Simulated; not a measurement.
# Ga_Zn in ZnS (F-43m), charge 0, part 2 of 2

Wanted: the geometry of Ga_Zn at charge 0 in ZnS (F-43m), and the states that it brings. We take a cell of 54 host atoms with 1 Zn taken out and 1 Ga put in.

Plane-wave PAW DFT, r2SCAN; relaxation and single points of a defect supercell.

So far: The structure; Relaxation, r2SCAN.

## 3. Single point on the relaxed structure

Level of this step: plane-wave PAW DFT, r2SCAN; single point of a neutral defect supercell on the structure relaxed with r2SCAN; PAW set soft_1.

Defect states can disperse in a cell of this size, so the energy is taken again at a 2×2×2 shifted mesh, on the relaxed structure. This run also reports how far each state near the gap is spread, and the spin density at the nuclei.

The sampling is now a 2×2×2 shifted mesh.

q0_M1.point/input.yaml reads:

```yaml
crystal:
  checkpoint: "../q0_M1.relax.run"
  host: checkpoint
basis:
  ecutwfc: 500
  xc_grid: 2
hamiltonian:
  xc: r2scan
  pseudopotentials: { kind: paw, paw: { folder: soft_1 } }
kpoints:
  mp_grid: { grid: [2, 2, 2], shift: [0.5, 0.5, 0.5] }
magnetization:
  spin_polarized: true
  initial_magnetization: 1
  spin_locking: { lock_magnetization: hard }
scf:
  occupations: { method: fermi_dirac, width: 0.01 }
  max_iter: 100
output:
  forces: true
  eigenvalues: true
  charged_corrections:
    epsilon: 6.09
    static_epsilon: 9.21
    defect_position: [0.666667, 0.333333, 0.666667]
  eigenstates: { localisation: true }
  populations: true
  efg: {}
checkpoint:
  read: "../q0_M1.relax.run"
  write: "../q0_M1.point.run"
  compress: false
  write_wavefunctions: false
  write_every: 100000
```

The run is started by

```console
$ dft run input.yaml --threads 4 --pin off --max-ram 15073MiB --backend cpu --events-out ev --progress --plain --runs-dir out
```

Numbers of over 12 decimals in the logs are rounded to 6 here.

The program printed:

```text
[...]
crystal.checkpoint: the structure is that of <dir>, a `relax` run, at its step 6: its result, under r2scan at a charge of 0 e; 54 atoms read, 0 with a starting moment; crystal.structure_sha256 for this input is
[...]
Crystal: 54 atoms, lattice volume = 1057.178 Å³
Basis set: ecut = 500 eV, 26813 PW (Γ), exchange–correlation on 180×180×180 points (8 copies of the dense FFT grid, shifted against one another)
Bands: 298, of which v1, the nominal top of the filled ones, is band 244 counted from 1 (243 counted from 0)
Symmetry: 1 space group operations
[...]
k-points: 4 of 8 (time reversal used)
[...]
Stability of the state it starts from, as read at its close in the collinear treatment: not read, because the mixer in use, unlike msr1, does not test its closes by its own steps (another_mixer); its run was given moments
Starting moments: Σ|m| = 1 μB on 54 of 54 sites; this step starts from the density that it was given
[...]
SCF iter  12: F=-114765.751163 eV  HF=-114765.751163 eV  |F-HF|=1.98e-9  |Δ(HF+E_count)|=   6.72e-8  Δρ=8.04e-7 (↑7.72e-7 ↓8.04e-7)  dr2=1.80e-8  dr2_τ=1.60e-10  dr2_m=3.99e-10  M=1.000 μB ∫|m|=1.184 μB  ethr=1.20e-11  ⟨swp⟩=4.5  Hψ=7653  notcnv=0
SCF 1 converged in 12 iterations: F = -114765.751163 eV  dr2 = 1.80e-8
[...]
this state was not tested for a lower state beside it, because the mixer in use, unlike msr1, does not test its closes by its own steps (another_mixer; see scf.mixing.algorithm and scf.lower_state_search)
SCF converged after 12 iterations
Magnetization: 1.0000 μB (244.0000 up, 243.0000 down)
Absolute magnetization: 1.1072 μB (∫|ρ↑−ρ↓|, with the PAW one-centre terms)
[...]
Per-site moments (μB) at R_I (Å): [(4.020004071869678e-5, 0.959811), (0.00985463, 0.955348), (4.082743592527444e-5, 0.959735), [... 51 left out ...]
Free energy (F): -114765.751163 eV
[...]
Internal energy: -114765.751163 eV  (E = F + TS)
E sigma→0 (E₀):  -114765.751163 eV
Fermi energy:    8.529501 (↑ 8.701080, ↓ 7.048018) eV
[...]
--- Forces (eV/Å), atoms counted from 1 ---
  atom   1  Zn     0.02992103     0.02312419     0.03164543
  atom   2  S     -0.01990323    -0.03866144    -0.01960972
  [... 19 atoms left out ...]
  atom  22  S     -0.18038466    -0.19097219    -0.18350503
  [... 1 atom left out ...]
  atom  24  S      0.16288871     0.16168434    -0.14887992
  [... 3 atoms left out ...]
  atom  28  S      0.15821396    -0.14672274     0.15768021
  atom  29  Zn    -0.02304499     0.06093279     0.06119494
  [... 10 atoms left out ...]
  atom  40  S     -0.14404696     0.16138093     0.16391811
  atom  41  Zn     0.06044732    -0.02363426     0.06070546
  [... 1 atom left out ...]
  atom  43  Zn     0.00978828     0.01101949    -0.00583547
  [... 1 atom left out ...]
  atom  45  Zn     0.06135033     0.05940760    -0.02222338
  [... 1 atom left out ...]
  atom  47  Ga    -0.02806816    -0.02022785    -0.02391210
  [... 5 atoms left out ...]
  atom  53  Zn     0.01175581    -0.00591940     0.01178378
  [... 1 atom left out ...]
  max |Σ_I F_I| component: 1.13e-3 eV/Å
--- PAW observables at the nuclei: V_zz in 10²¹ V/m², potentials from the cell's mean, atoms counted from 1 ---
  [... 42 lines on atoms farther from the defect left out ...]
  atom  22  S  V_zz =    +1.602546   η = 0.0014   by run symmetry: allowed
            electrostatic potential = -1632.716352 V   contact ρ = 19867.253539 e/Å³   contact ρ_s (e/Å³): all electrons +1.649004, valence +1.606742
  [... 2 lines on atoms farther from the defect left out ...]
  atom  24  S  V_zz =    +0.563628   η = 0.3051   by run symmetry: allowed
[...]
atom  28  S  V_zz =    +0.521521   η = 0.3088   by run symmetry: allowed
[...]
atom  29  Zn V_zz =    +0.565067   η = 0.6193   by run symmetry: allowed
[...]
atom  40  S  V_zz =    +0.559703   η = 0.2912   by run symmetry: allowed
[...]
atom  41  Zn V_zz =    +0.577364   η = 0.6130   by run symmetry: allowed
[...]
atom  43  Zn V_zz =    -0.323527   η = 0.4534   by run symmetry: allowed
[...]
atom  45  Zn V_zz =    +0.560486   η = 0.6208   by run symmetry: allowed
[...]
atom  47  Ga V_zz =    +0.739497   η = 0.0566   by run symmetry: allowed
[...]
atom  53  Zn V_zz =    -0.339153   η = 0.4133   by run symmetry: allowed
[...]
--- Band table (eV; the first three rows and the last of 8) ---
[...]
[... further k-points left out ...]
--- Löwdin populations: 54 sites ---
  site symbol       q [e]    m [muB]
     0     Zn     10.6753     0.0001
     1      S      7.1286     0.0072
  [... 19 atoms left out ...]
    21      S      6.8477     0.0706
  [... 1 atom left out ...]
    23      S      6.8594     0.1208
  [... 3 atoms left out ...]
    27      S      6.8597     0.1224
    28     Zn     10.6765     0.0041
  [... 10 atoms left out ...]
    39      S      6.8596     0.1208
    40     Zn     10.6765     0.0042
  [... 1 atom left out ...]
    42     Zn     10.6741     0.0018
  [... 1 atom left out ...]
    44     Zn     10.6765     0.0041
  [... 1 atom left out ...]
    46     Ga     12.9478     0.4087
  [... 5 atoms left out ...]
    52     Zn     10.6740     0.0018
  [... 1 atom left out ...]
  spilling = 0.010327 (of n_electrons = 487.000000)
```

The job ended after 6.8 min (4 threads of Arm Neoverse V2, shared host; peak memory 8.2 GiB; 26 min of CPU time).

The column dr2 measures how far the density is from self-consistency, as an energy; F and HF (Harris–Foulkes) agree once it is small.

Under r2SCAN at a 2×2×2 shifted mesh the largest force component on this structure is 0.19 eV/Å, so it isn't at rest in these settings.

From eigenstates.tsv, first k-point; energies on the run's zero. The participation number counts the atoms that a state is spread over, of 54; bands count from 0.

| spin | band | energy (eV) | occupation | participation | largest share on | share |
| --- | --- | --- | --- | --- | --- | --- |
| down | 237 | 4.924 | 1.00 | 36.6 | S26 | 0.04 |
| down | 238 | 5.029 | 1.00 | 45.5 | S54 | 0.03 |
| down | 239 | 5.117 | 1.00 | 42.8 | S54 | 0.03 |
| down | 240 | 5.117 | 1.00 | 42.8 | S44 | 0.03 |
| down | 241 | 5.535 | 1.00 | 41.7 | S18 | 0.03 |
| down | 242 | 5.535 | 1.00 | 41.7 | S8 | 0.03 |
| down | 243 | 8.554 | 0.00 | 18.9 | Ga47 | 0.17 |
| down | 244 | 9.031 | 0.00 | 27.9 | Ga47 | 0.13 |
| down | 245 | 9.539 | 0.00 | 45.6 | Zn15 | 0.03 |
| down | 246 | 9.700 | 0.00 | 39.5 | Zn21 | 0.06 |
| down | 247 | 9.766 | 0.00 | 44.9 | Ga47 | 0.06 |
| up | 238 | 5.014 | 1.00 | 44.3 | S14 | 0.03 |
| up | 239 | 5.102 | 1.00 | 42.4 | S54 | 0.03 |
| up | 240 | 5.103 | 1.00 | 42.4 | S44 | 0.03 |
| up | 241 | 5.520 | 1.00 | 41.2 | S18 | 0.03 |
| up | 242 | 5.521 | 1.00 | 41.2 | S8 | 0.03 |
| up | 243 | 8.115 | 1.00 | 8.3 | Ga47 | 0.28 |
| up | 244 | 8.898 | 0.00 | 49.3 | Ga47 | 0.04 |
| up | 245 | 9.525 | 0.00 | 47.3 | Zn29 | 0.03 |
| up | 246 | 9.663 | 0.00 | 41.3 | Ga47 | 0.06 |
| up | 247 | 9.710 | 0.00 | 47.1 | Ga47 | 0.05 |
| up | 248 | 9.759 | 0.00 | 39.5 | Ga47 | 0.08 |

Under r2SCAN at the first k-point of a 2×2×2 shifted mesh, the highest filled state is spin up, spread over 8 of 54 atoms, and the lowest empty one, 0.44 eV above it, is spin down, spread over 19 of 54 atoms.

Löwdin populations of the atoms near the centre, and their excess over far atoms of the same element, which can also hold differences between inequivalent host sites (the log counts sites from 0):

| atom | distance from the centre (Å) | electrons | excess |
| --- | --- | --- | --- |
| Ga47 | 0.10 | 12.948 | - |
| S22 | 2.31 | 6.848 | -0.285 |
| S24 | 2.45 | 6.859 | -0.273 |
| S28 | 2.45 | 6.860 | -0.273 |
| S40 | 2.45 | 6.860 | -0.273 |
| Zn29 | 3.81 | 10.677 | 0.001 |
| Zn45 | 3.81 | 10.677 | 0.001 |
| Zn41 | 3.81 | 10.676 | 0.001 |

The largest moments in the atoms' spheres: Ga47 0.21, S28 0.09, S24 0.09, S40 0.09, S22 0.06, S16 0.01 μB.

Isotropic hyperfine couplings from the contact spin densities (Fermi contact term with core polarisation, no dipolar part), the largest:

| atom | isotope | distance from the centre (Å) | contact spin density (e/Å³) | A (MHz) |
| --- | --- | --- | --- | --- |
| Ga47 | 69Ga | 0.10 | 38.1 | 6066.1 |
| S28 | 33S | 2.45 | 2.47 | 125.8 |
| S24 | 33S | 2.45 | 2.46 | 125.1 |
| S40 | 33S | 2.45 | 2.46 | 125.1 |
| S22 | 33S | 2.31 | 1.65 | 83.9 |
| S16 | 33S | 5.87 | 0.401 | 20.4 |
| S32 | 33S | 5.87 | 0.401 | 20.4 |
| S2 | 33S | 5.88 | 0.398 | 20.2 |
| S34 | 33S | 5.85 | 0.241 | 12.2 |
| S20 | 33S | 5.85 | 0.238 | 12.1 |

From the caveats of place-levels on the r2SCAN run of this state at a 2×2×2 shifted mesh, each cut to its opening words:

- charge 0 (1 μB): flagged: stability check not made

## 4. Results

```json
{"charge": "0", "total moment": "1.00 μB, locked in the input", "energy gained in the first finished relaxation of this state as set up": "0.66 eV, from the randomly displaced start", "largest displacement from the ideal sites": "0.12 Å", "neighbours of Ga47": "S 2.41, S 2.42, S 2.42, S 2.42, Zn 3.74, Zn 3.74, Zn 3.74 Å", "move of Ga47 off its site": "0.11 Å", "highest filled state at the first k-point": "spin up, spread over 8 of 54 atoms", "lowest empty state at the first k-point": "0.44 eV above it, spin down, spread over 19 of 54 atoms", "largest moment in an atom's sphere": "0.21 μB on Ga47"}
```

What this shows: At charge 0 the cell relaxes by 0.66 eV from its start (a figure that depends in part on that start) in its first finished relaxation; after the last one (r2SCAN) atoms stand up to 0.12 Å from the ideal sites; at the first k-point the highest filled state is spread over 8 of 54 atoms and the lowest empty one lies 0.44 eV above it. place-levels (r2SCAN) holds charge 0 at 1 μB, and puts (+1/0) at 2.81 eV (no change of the lowest state) and (0/−1) at 2.63 eV (no change of the lowest state) above the valence top, with a gap of 2.70 eV. The energy fell by 0.662 eV from the randomly displaced start; against the sites as typed, S28 ends farthest off, by 0.12 Å, once the mean shift is taken out. What this leaves open: r2SCAN makes the gap too small and tends to spread out bound carriers; force components of up to 0.19 eV/Å remain in a run at the final settings.

[Logs are printed without paths, hosts, clocks, repeated set-up lines and the standing remarks that a program may print on its own settings, such as how far it seeks lower states.]

[Hosts, paths, dates, database ids (printed as entryN), source tags and the programs' standing remarks are cut or masked in the printed files.]

[A defect's name tells the site on which it was built; relaxed atoms can leave that site.]

[For some hosts the program warned that the k-mesh of the response run may be too coarse for force constants and the static dielectric constant; such warnings are not shown here.]
